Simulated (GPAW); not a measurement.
# How the form of the self-energy moves the gap of BaF2 (Frankdicksonite)

Aim: compare treatments of exchange, screening and correlation for the gap of BaF2 (Frankdicksonite).

Calculated with GPAW 26.7.0; PBE and many-body steps on it, plane waves.

Most raw output is cut from this account.

### Step 1. Set-up

Symmetry: Fm-3m, No. 225, cubic system. Conventional cell: a = 6.200 Å, b = 6.200 Å, c = 6.200 Å, α = 90.00°, β = 90.00°, γ = 90.00°. Nearest to Ba lie 8 F at 2.68 Å. F has 4 Ba at 2.68 Å nearest. Farther neighbours and most contacts between anions are not listed.

Structure file:

```xyz
3
Lattice="0.0000 3.1001 3.1001 3.1000 0.0000 3.1000 3.1001 3.1001 0.0000" Properties=species:S:1:pos:R:3 pbc="T T T"
Ba    0.0000    0.0000    0.0000
F     1.5500    1.5500    1.5500
F     4.6501    4.6501    4.6501
```

The cell and positions come from the Crystallography Open Database and are kept as given unless a step says otherwise. Spin-orbit coupling is left out unless a step names it.

### Step 2. Empty states on the mesh, 4×4×4 mesh, 145 bands

This step: GPAW 26.7.0; DFT, PBE, plane waves, PAW.

The sums over transitions need many empty states on a uniform mesh; this step solves for them.

File run.py:

```python
import json
import numpy as np
from gpaw.mpi import world
from gpaw import GPAW

calc = GPAW('gs.gpw').fixed_density(kpts={'size': (4, 4, 4), 'gamma': True},
    parallel={'domain': 1, 'band': 1},
    txt='nscf.txt')
calc.diagonalize_full_hamiltonian(nbands=145)
calc.write('full.gpw', mode='all')
res = {}
kpts = calc.get_ibz_k_points()
res['kpts'] = kpts
res['eigenvalues'] = [calc.get_eigenvalues(kpt=k) for k in range(len(kpts))]
res['n_electrons'] = calc.get_number_of_electrons()

if world.rank == 0:
    with open('result.json', 'w') as f:
        json.dump(res, f, default=lambda x: x.tolist())
```

Launch:

```bash
$ mpirun -n 4 gpaw python run.py
```

It took 16 s on 4 MPI ranks of Arm Neoverse V2, shared host; peak memory 1.9 GiB; 65 s of CPU time.

Numbers from this step:

- gap: 6.783 eV
- k of the valence top: 0.5, 0.25, 0.25
- k of the conduction bottom: 0, 0, 0
- least direct gap: 6.865 eV
- k points computed: 8
- lowest point of the top converged band, above the valence top: 93.7073 eV

On this mesh the gap is 6.783 eV.

### Step 3. G0W0, Godby-Needs plasmon pole

G0W0 replaces the xc potential by the self-energy, built once from these orbitals. Only a window of levels is corrected, while the sums run over the empty bands that the input names.

This step: G0W0 with a vertex from the rALDA kernel on PBE, plane waves, PAW.

File run.py:

```python
import json
import numpy as np
from gpaw.mpi import world
from gpaw.response.g0w0 import G0W0

gw = G0W0('full.gpw',
    filename='gw',
    kpts=[0, 4],
    bands=(10, 14),
    ecut=100,
    nbands=135,
    integrate_gamma='WS',
    ppa=True,
    xc='rALDA',
    fxc_mode=None,
    fxc_modes=['GWP', 'GWS', 'GWG'],
    do_GW_too=True)
gw.calculate()
res = {mode: {k: v for k, v in r.items() if k != 'sigma_eskwn'}
       for mode, r in gw.all_results.items()}

if world.rank == 0:
    with open('result.json', 'w') as f:
        json.dump(res, f, default=lambda x: x.tolist())
```

Launch:

```bash
$ mpirun -n 4 gpaw python run.py
```

The job ended after 2.1 min (4 MPI ranks; peak memory 3.2 GiB; 8.3 min of CPU time).

Numbers from this step:

```yaml
gap_with_the_vertex_in_the_polarisability: 8.965 eV
gap_with_the_vertex_in_the_self_energy: 9.912 eV
gap_with_the_vertex_in_both: 9.577 eV
g0w0_gap_on_the_points_computed: 9.351 eV
least_direct_g0w0_gap_on_the_computed_points: 9.470 eV
z_at_the_valence_top: 0.7969
z_at_the_conduction_bottom: 0.8920
starting_gap_on_the_mesh: 6.783 eV
k_of_the_valence_top: 0.5, 0.25, 0.25
k_of_the_conduction_bottom: 0, 0, 0
```

The gap on the mesh goes from 6.78 eV to 9.35 eV, a correction of +2.57 eV.

### Step 4. G0W0 with rALDA vertex

run.py: that of step 3 with these lines changed.

```diff
@@ -9,4 +9,4 @@
     bands=(10, 14),
-    ecut=100,
-    nbands=135,
+    ecut=60,
+    nbands=62,
     integrate_gamma='WS',
@@ -14,5 +14,3 @@
     xc='rALDA',
-    fxc_mode=None,
-    fxc_modes=['GWP', 'GWS', 'GWG'],
-    do_GW_too=True)
+    fxc_mode='GWG')
 gw.calculate()
```

Launch:

```bash
$ mpirun -n 4 gpaw python run.py
```

Wall time 30 s (4 MPI ranks); peak memory 2.1 GiB; 2 min of CPU time.

Numbers from this step:

```yaml
quasiparticle_gap_on_the_points_computed: 9.816 eV
least_direct_quasiparticle_gap_on_the_computed_points: 9.929 eV
z_at_the_valence_top: 0.8040
z_at_the_conduction_bottom: 0.9042
starting_gap_on_the_mesh: 6.783 eV
k_of_the_valence_top: 0.5, 0.25, 0.25
k_of_the_conduction_bottom: 0, 0, 0
```

Against G0W0 in GPAW (4×4×4 mesh, 135 bands, screening to 100 eV, Godby-Needs plasmon pole), the gap moves by +0.465 eV.

### Step 5. The runs together

Times are wall times on 4 MPI ranks of Arm Neoverse V2, shared host, good to a factor of about two.

| run | mesh | bands | screening cutoff (eV) | DFT gap (eV) | gap on the mesh (eV) | direct (eV) | time |
| --- | --- | --- | --- | --- | --- | --- | --- |
| G0W0, Godby-Needs plasmon pole | 4×4×4 | 135 | 100 | 6.783 | 9.351 | 9.470 | 2.1 min |
| G0W0 with rALDA vertex | 4×4×4 | 62 | 60 | 6.783 | 9.816 | 9.929 | 30 s |

### Step 6. What came out

| Item | Value |
| --- | --- |
| G0W0, Godby-Needs plasmon pole | 9.351 eV |
| G0W0 with rALDA vertex | 9.816 eV |
| known limits | not at the basis limit; no spin-orbit coupling |

G0W0 with rALDA vertex: +0.465 eV against G0W0, Godby-Needs plasmon pole, at other bands or cutoff, so not like for like. With the rALDA kernel as a vertex the gap is 8.96 eV (in the polarisability), 9.91 eV (in the self-energy) and 9.58 eV (in both), against 9.35 eV without. Bands and cutoff are finite, so the gap is not at the basis limit. The miss can reach some tenths of an eV and take either sign; the mesh is an error of its own. These stock PAW sets were not made for GW. In the G0W0 runs levels were corrected at 2 k points alone, so a gap called «on the mesh» is the least over those, and an edge elsewhere would be missed. The many-body steps are scalar-relativistic: spin-orbit coupling is not in them.

[Paths, hosts, dates, memory and timing lines, banners, echoed tables and standing remarks are left out of the program output.]

[Logs are printed without paths, hosts, clocks, repeated set-up lines and the standing remarks that a program may print on its own settings, such as how far it seeks lower states.]

[Runs of the session that timed out or met a known fault of the program may be left out.]

[Hosts, paths, dates, database ids (printed as entryN), source tags and the programs' standing remarks are cut or masked in the printed files.]
